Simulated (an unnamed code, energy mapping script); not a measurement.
# Spin model of TlCrO2 from collinear orders, part 3 of 3

Aim: the exchange couplings of TlCrO2 from the energies of a few collinear orders, and the ordering temperature that they give.

PBE with U = 0.7 eV on Cr d, ortho-atomic projectors; plane waves, U on orthogonalised atomic orbitals unless named otherwise, collinear spin, no spin–orbit coupling.

So far. Step 9 (Run 6 (compensated +−; cell C, 8 atoms)): The run ends antiferromagnetic, 1.96 meV a magnetic atom above the parallel order of its cell (energies taken at zero occupation width, not the printed F). Step 10 (Parallel start in cell D (8 atoms)): The run ends ferromagnetic. For each magnetic atom its energy differs from the parallel run of the first cell by -0.83 meV, an error that one common reference would have brought in.

## 11. Run 8 (compensated +−; cell D, 8 atoms)

This order reverses 4 of the 6 neighbours at 3.07 Å, 4 of the 6 neighbours at 5.31 Å and 0 of the 2 neighbours at 6.39 Å, counted for an average magnetic atom.

File input.yaml:

```yaml
crystal:
  lattice:
    - [3.067179201, -2.45e-07, 0.0]
    - [4.25e-07, 5.312510211, 0.0]
    - [0.0, 0.0, 6.394272888]
  atoms:
    - { symbol: Cr, position: [0.0, 0.0, 0.5], spin: 3.0 }
    - { symbol: Cr, position: [0.5, 0.5, 0.5], spin: -3.0 }
    - { symbol: Tl, position: [0.0, 0.0, 0.0] }
    - { symbol: Tl, position: [0.5, 0.5, 0.0] }
    - { symbol: O, position: [0.500000001, 0.166666666, 0.654190471] }
    - { symbol: O, position: [0.0, 0.666666667, 0.654190471] }
    - { symbol: O, position: [0.0, 0.333333334, 0.345809529] }
    - { symbol: O, position: [0.5, 0.833333333, 0.345809529] }
magnetization:
  spin_polarized: true
kpoints:
  mp_grid: { grid: [10, 6, 5] }
hamiltonian:
  xc: pbe
  hubbard:
    sites:
      - { species: Cr, l: d, u_eff: 0.7 }
      - { site: 0, l: d, u_eff: 0.7, starting_ns: [{ spin: up, occupation_matrix: cr1_major }, { spin: down, occupation_matrix: cr1_minor }] }
      - { site: 1, l: d, u_eff: 0.7, starting_ns: [{ spin: up, occupation_matrix: cr1_minor }, { spin: down, occupation_matrix: cr1_major }] }
    projectors: ortho-atomic
    occupation_matrices:
      cr1_major:
        matrix:
          - [0.925, 0.0, 0.0, 0.0, 0.0]
          - [0.0, 0.616, 0.0, 0.0, 0.296]
          - [0.0, 0.0, 0.616, 0.296, 0.0]
          - [0.0, 0.0, 0.296, 0.719, 0.0]
          - [0.0, 0.296, 0.0, 0.0, 0.719]
      cr1_minor:
        matrix:
          - [0.098, 0.0, 0.0, 0.0, 0.0]
          - [0.0, 0.184, 0.0, 0.0, -0.077]
          - [0.0, 0.0, 0.184, -0.077, 0.0]
          - [0.0, 0.0, -0.077, 0.17, 0.0]
          - [0.0, -0.077, 0.0, 0.0, 0.17]
scf:
  occupations: { method: fermi_dirac, width: 0.05 }
output:
  eigenvalues: true
```

Run with:

```
> dft run input.yaml --threads 4 --pin off --max-ram 8192MiB --backend cpu --events-out ev --progress --plain --runs-dir out
```

Numbers of over 12 decimals in the logs are rounded to 6 here.

What it wrote:

```text
[...]
Crystal: 8 atoms, lattice volume = 104.191 Å³
Basis set: ecut = 420 eV, 2039 PW (Γ)
Bands: 51, of which v1, the nominal top of the filled ones, is band 39 counted from 1 (38 counted from 0)
Symmetry: 4 space group operations
[...]
k-points: 96 of 300
[...]
Starting moments: Σ|m| = 6 μB on 2 of 8 sites
[...]
k-point 1 ↑: bands = [... 35 lower, 10.1433, 11.0764, 11.1142, 11.6023, 11.8441, 14.3857, 14.4489, 14.6346, ... 8 higher]
  k-point 2 ↑: bands = [... 35 lower, 10.6108, 10.7178, 11.1098, 11.4811, 11.7790, 14.1991, 14.3735, 14.4107, ... 8 higher]
  k-point 95 ↓: bands = [... 35 lower, 9.9481, 10.6126, 10.7885, 11.3527, 11.8437, 11.9993, 13.8571, 14.4252, ... 8 higher]
Occupation matrices written to <dir>
[key lines of the parts left out:]
SCF converged after 15 iterations
Magnetization: 0.0000 μB (39.0000 up, 39.0000 down)
Free energy (F): -31913.334907 eV
Fermi energy:    11.953859 eV
```

Run time: 15 s. Hardware: 4 threads of Arm Neoverse V1, shared host; peak memory 1 GiB.

The run ends antiferromagnetic, 3.46 meV a magnetic atom above the parallel order of its cell (energies taken at zero occupation width, not the printed F).

## 12. Mapping onto a Heisenberg model

Each energy difference is a sum of couplings weighted by the pairs that the order reverses. A few near shells are fitted to the differences by least squares. Energies are those extrapolated to zero occupation width, not the free energies F.

Energies from the parallel order of the same cell:

```
                      order  atoms  energy (meV a magnetic atom)  moments (μB)  moments kept as typed  opposed neighbours at 3.07, 5.31, 6.39 Å
         parallel in cell A      8                          0.00          2.39                    yes                                   0, 0, 0
   compensated +− in cell A      8                          5.26          2.33                    yes                                   4, 4, 2
         parallel in cell B     12                          0.00          2.39                    yes                                   0, 0, 0
uncompensated ++− in cell B     12                         -1.02  2.34 to 2.36                    yes                                2.67, 4, 0
         parallel in cell C      8                          0.00          2.39                    yes                                   0, 0, 0
   compensated +− in cell C      8                          1.96          2.39                    yes                                   0, 0, 2
         parallel in cell D      8                          0.00          2.39                    yes                                   0, 0, 0
   compensated +− in cell D      8                          3.46          2.33                    yes                                   4, 4, 0
```

The Heisenberg fit (each pair counts twice, positive J is ferromagnetic):

| pair | distance (Å) | neighbours | J (meV) |
| --- | --- | --- | --- |
| Cr–Cr | 3.07 | 6 | 1.66 |
| Cr–Cr | 5.31 | 6 | -1.23 |
| Cr–Cr | 6.39 | 2 | 0.477 |

These orders cannot tell some unfitted shells from fitted ones: the value at 3.07 Å holds J(3.07) − 2 J(6.13) + 2 J(8.11) − 4 J(8.86), the value at 5.31 Å holds J(5.31) + 2 J(6.13) + 4 J(8.86) and the value at 6.39 Å holds J(6.39) + 6 J(8.86); other unfitted shells add to the values wholly or in part. No temperature is drawn.

Adding the shell at 7.09 Å gives 1.7, -1.2, 0.46 and 0.0053 meV, an exact solve that tests nothing.

Limits of this fit: the parallel runs differ by 3.2 meV between cells, so mesh or basis is not converged.

## 13. Outcome

```
lowest order tried                                              : uncompensated ++− in cell B
largest fitted value (a combination of shells), Cr–Cr at 3.07 Å : 1.66 meV
```

Of the orders tried, TlCrO2 prefers the order “uncompensated ++− in cell B” under PBE+U (0.7 eV), with 2.67 of 6 neighbours at 3.07 Å, 4 of 6 neighbours at 5.31 Å and 0 of 2 neighbours at 6.39 Å opposed. The largest fitted value is 1.7 meV, at 3.07 Å. It is a combination of shells that these orders cannot split, so neither its size nor its sign can be laid on that pair alone. The orders also reverse pairs at 6.13 and 7.09 Å, which are not fitted, so the fitted values hold their part too. With 4 differences for 3 couplings the fit misses by 0.057 meV at most, a small part of the spread. In the fitted orders moments change by up to 2.2 % against the parallel run of the same cell, so their size stays put. Every order is gapless on its mesh at this level. In a metal exchange reaches farther, and a short model of fixed moments is less apt; where the compound is in fact an insulator, these couplings come from a wrongly metallic state. With a near shell that the orders cannot separate, no temperature is given. The fit is in doubt: the parallel runs differ by 3.2 meV between cells, so mesh or basis is not converged. The couplings are then rough, the small ones most of all.

[Logs and program files are shortened in this print: banners, set-up blocks, solver, clock and traceback lines can be left out without a mark of their own.]

[Logs are printed without paths, hosts, clocks, repeated set-up lines and the standing remarks that a program may print on its own settings, such as how far it seeks lower states.]

[Hosts, paths, dates, database ids (printed as entryN), source tags and the programs' standing remarks are cut or masked in the printed files.]

[Where a cell is said to come from a database of computed structures, the database is the Materials Project.]
